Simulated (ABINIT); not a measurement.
# WN2 (P-6m2): G0W0 in ABINIT against the exchange cutoff, part 2 of 2

Wanted: the cheapest exchange cutoff that holds the gap of WN2 (P-6m2).

ABINIT 10.8.3; LDA and many-body steps on it, plane waves. Known limits of the many-body steps: not at the basis limit; no spin-orbit coupling; coarse k mesh.

So far. Step 2 (Screening, 3×3×4 mesh, 23 bands, screening to 106.1 eV): Local fields lower ε∞ by 7 %. On a Γ-centred mesh this coarse the value itself is usually too large, while a short band sum pulls it down.

## Step 5: 14.4 Ha

Level of this step: G0W0 on LDA, plane waves, norm-conserving pseudopotentials (ABINIT).

The self-energy is evaluated for the states that the input lists, and the levels follow from it, in one-shot runs by the linearised quasiparticle equation.

Input file run.abi:

```
acell 3*1.0 Angstrom
rprim 
  2.916411721865 -0.000000000017 0.000000000000
  -1.458205860918 2.525686639039 0.000000000000
  0.000000000000 0.000000000000 3.901108730000
ntypat 2
znucl 74 7
natom 3
typat 1 2 2
xred 
  0.666666666667 0.333333333333 0.500000000000
  0.000000000000 -0.000000000000 0.818249040000
  0.000000000000 -0.000000000000 0.181750960000
pp_dirpath "pseudos"
pseudos "W.upf, N.upf"
ecut 36
ngkpt 3 3 4
nshiftk 1
shiftk 0 0 0
kptopt 1
chksymbreak 0
istwfk *1
occopt 1
irdwfk 1
optdriver 4
nband 23
gwcalctyp 0
ecutsigx 14.4
symsigma 1
nkptgw 3
kptgw 
  0.3333333333 0.3333333333 0.5000000000
  0.3333333333 0.3333333333 0.0000000000
  0.0000000000 0.0000000000 0.0000000000
bdgw 
  11 14
  11 14
  10 14
ecuteps 3.9
irdscr 1
ppmodel 1
indata_prefix "in"
outdata_prefix "out"
tmpdata_prefix "tmp"
```

The run is started by

```
$ OMP_NUM_THREADS=1 mpirun -n 4 abinit run.abi > log
```

Log:

```text
.Version 10.8.3 of ABINIT. v10.8.2 released Aug 2026.

 Symmetries : space group P-6 m 2 (#187); Bravais hP (primitive hexag.)
[... echo of the input left out ...]
== DATASET  1 ==================================================================
-   mpi_nproc: 4, omp_nthreads: 1 (-1 if OMP is not activated)

--- !DatasetInfo
iteration_state: {dtset: 1, }
dimensions: {natom: 3, nkpt: 9, mband: 23, nsppol: 1, nspinor: 1, nspden: 1, mpw: 2041, }
cutoff_energies: {ecut:  36.0, pawecutdg:  -1.0, }
[...]
Band     E0 <VxcDFT>   SigX SigC(E0)      Z dSigC/dE  Sig(E)    E-E0       E
[...]
13  15.556 -17.597 -12.663  -2.436   0.814  -0.228 -15.562   2.034  17.591
       14  15.556 -17.597 -12.663  -2.436   0.814  -0.228 -15.562   2.034  17.591

== END DATASET(S) ==============================================================
================================================================================

 -outvars: echo values of variables after computation  --------
           etotal      0.0000000000E+00
            nband          23
             nkpt           9
          spgroup         187
 [... the other variables as echoed above ...]

 Calculation completed.
```

The job ended after 2.9 s (4 MPI ranks of Arm Neoverse V1, shared host; peak memory 0.09 GiB).

This step gave:

| Item | Value |
| --- | --- |
| G0W0 gap on the points computed | 1.791 eV |
| starting gap on the mesh | 1.260 eV |
| k of the valence top | 0.3333, 0.3333, 0.5 |
| k of the conduction bottom | 0.3333, 0.3333, 0 |
| least direct G0W0 gap on the computed points | 2.030 eV |

The gap on the mesh goes from 1.26 eV to 1.79 eV, a correction of +0.53 eV.

## Step 6: 25.2 Ha

run.abi: that of step 5 with these lines changed.

```diff
@@ -27,3 +27,3 @@
 gwcalctyp 0
-ecutsigx 14.4
+ecutsigx 25.2
 symsigma 1
```

Log:

```text
.Version 10.8.3 of ABINIT. v10.8.2 released Aug 2026.

 Symmetries : space group P-6 m 2 (#187); Bravais hP (primitive hexag.)
[... echo of the input left out ...]
== DATASET  1 ==================================================================
-   mpi_nproc: 4, omp_nthreads: 1 (-1 if OMP is not activated)

--- !DatasetInfo
iteration_state: {dtset: 1, }
dimensions: {natom: 3, nkpt: 9, mband: 23, nsppol: 1, nspinor: 1, nspden: 1, mpw: 2041, }
cutoff_energies: {ecut:  36.0, pawecutdg:  -1.0, }
[...]
Band     E0 <VxcDFT>   SigX SigC(E0)      Z dSigC/dE  Sig(E)    E-E0       E
[...]
13  15.556 -17.597 -12.713  -2.436   0.814  -0.228 -15.603   1.994  17.550
       14  15.556 -17.597 -12.713  -2.436   0.814  -0.228 -15.603   1.994  17.550

== END DATASET(S) ==============================================================
================================================================================

 -outvars: echo values of variables after computation  --------
           etotal      0.0000000000E+00
            nband          23
             nkpt           9
          spgroup         187
 [... the other variables as echoed above ...]

 Calculation completed.
```

The job ended after 2.9 s (4 MPI ranks; peak memory 0.09 GiB).

This step gave:

| Quantity | Value |
| --- | --- |
| G0W0 gap on the points computed | 1.806 eV |
| starting gap on the mesh | 1.260 eV |
| k of the valence top | 0.3333, 0.3333, 0.5 |
| k of the conduction bottom | 0.3333, 0.3333, 0 |
| least direct G0W0 gap on the computed points | 2.049 eV |

Against the run before, the gap moves by +0.015 eV.

## Step 7: 36 Ha

run.abi: that of step 6 with these lines changed.

```diff
@@ -27,3 +27,3 @@
 gwcalctyp 0
-ecutsigx 25.2
+ecutsigx 36
 symsigma 1
```

Log:

```text
.Version 10.8.3 of ABINIT. v10.8.2 released Aug 2026.

 Symmetries : space group P-6 m 2 (#187); Bravais hP (primitive hexag.)
[... echo of the input left out ...]
== DATASET  1 ==================================================================
-   mpi_nproc: 4, omp_nthreads: 1 (-1 if OMP is not activated)

--- !DatasetInfo
iteration_state: {dtset: 1, }
dimensions: {natom: 3, nkpt: 9, mband: 23, nsppol: 1, nspinor: 1, nspden: 1, mpw: 2041, }
cutoff_energies: {ecut:  36.0, pawecutdg:  -1.0, }
[...]
Band     E0 <VxcDFT>   SigX SigC(E0)      Z dSigC/dE  Sig(E)    E-E0       E
[...]
13  15.556 -17.597 -12.717  -2.436   0.814  -0.228 -15.606   1.990  17.547
       14  15.556 -17.597 -12.717  -2.436   0.814  -0.228 -15.606   1.990  17.547

== END DATASET(S) ==============================================================
================================================================================

 -outvars: echo values of variables after computation  --------
           etotal      0.0000000000E+00
            nband          23
             nkpt           9
          spgroup         187
 [... the other variables as echoed above ...]

 Calculation completed.
```

The job ended after 2.9 s (4 MPI ranks; peak memory 0.09 GiB).

Numbers from this step:

```yaml
g0w0_gap_on_the_points_computed: 1.808 eV
starting_gap_on_the_mesh: 1.260 eV
k_of_the_valence_top: 0.3333, 0.3333, 0.5
k_of_the_conduction_bottom: 0.3333, 0.3333, 0
least_direct_g0w0_gap_on_the_computed_points: 2.052 eV
```

Against the run before, the gap moves by +0.002 eV.

## Step 8: The runs together

Times are wall times on 4 MPI ranks of Arm Neoverse V1, shared host, good to a factor of about two. A run's time includes the screening step that it read.

| run | mesh | bands | screening cutoff (eV) | DFT gap (eV) | gap on the mesh (eV) | direct (eV) | ε∞ used | time |
| --- | --- | --- | --- | --- | --- | --- | --- | --- |
| 3.6 Ha | 3×3×4 | 23 | 106.1 | 1.260 | 1.914 | 2.179 | 17.08 | 6.3 s |
| 7.2 Ha | 3×3×4 | 23 | 106.1 | 1.260 | 1.783 | 1.995 | 17.08 | 6.4 s |
| 14.4 Ha | 3×3×4 | 23 | 106.1 | 1.260 | 1.791 | 2.030 | 17.08 | 6.5 s |
| 25.2 Ha | 3×3×4 | 23 | 106.1 | 1.260 | 1.806 | 2.049 | 17.08 | 6.5 s |
| 36 Ha | 3×3×4 | 23 | 106.1 | 1.260 | 1.808 | 2.052 | 17.08 | 6.5 s |

## Step 9: Summary of results

```yaml
3p6_ha: 1.914 eV
7p2_ha: 1.783 eV
14p4_ha: 1.791 eV
25p2_ha: 1.806 eV
36_ha: 1.808 eV
known_limits: not at the basis limit; no spin-orbit coupling; coarse k mesh
```

What this shows: The setting moved: exchange cutoff. From 3.6 Ha to 36 Ha the gap moves by −0.11 eV, not steadily: it passes through 1.78 eV. It holds to 0.03 eV from 7.2 Ha on. Bands and screening cutoff are coupled, so a series along one setting does not show full convergence. Below the screening cutoff the correlation part is cut too. Bands and cutoff are finite, so the gap is not at the basis limit. The miss can reach some tenths of an eV and take either sign; the mesh is an error of its own. In the G0W0 runs levels were corrected at 3 k points alone, so a gap called «on the mesh» is the least over those, and an edge elsewhere would be missed. The 3×3×4 mesh is coarse for this cell, which bears on the long-range parts of exchange and screening. The many-body steps are scalar-relativistic: spin-orbit coupling is not in them.

[Paths, hosts, dates, memory and timing lines, banners, echoed tables and standing remarks are left out of the program output.]

[Logs are printed without paths, hosts, clocks, repeated set-up lines and the standing remarks that a program may print on its own settings, such as how far it seeks lower states.]

[Runs of the session that timed out or met a known fault of the program may be left out.]

[Hosts, paths, dates, database ids (printed as entryN), source tags and the programs' standing remarks are cut or masked in the printed files.]

[G0W0 gaps are taken among the corrected bands and points alone; a level outside them can change the order at an edge.]

[Where the unnamed code stands beside ABINIT at settings called matched, ABINIT's density can come from a denser mesh and the files from another edition; pairs whose starting gaps differed by over 0.03 eV were left out, so agreement reads better than it is.]
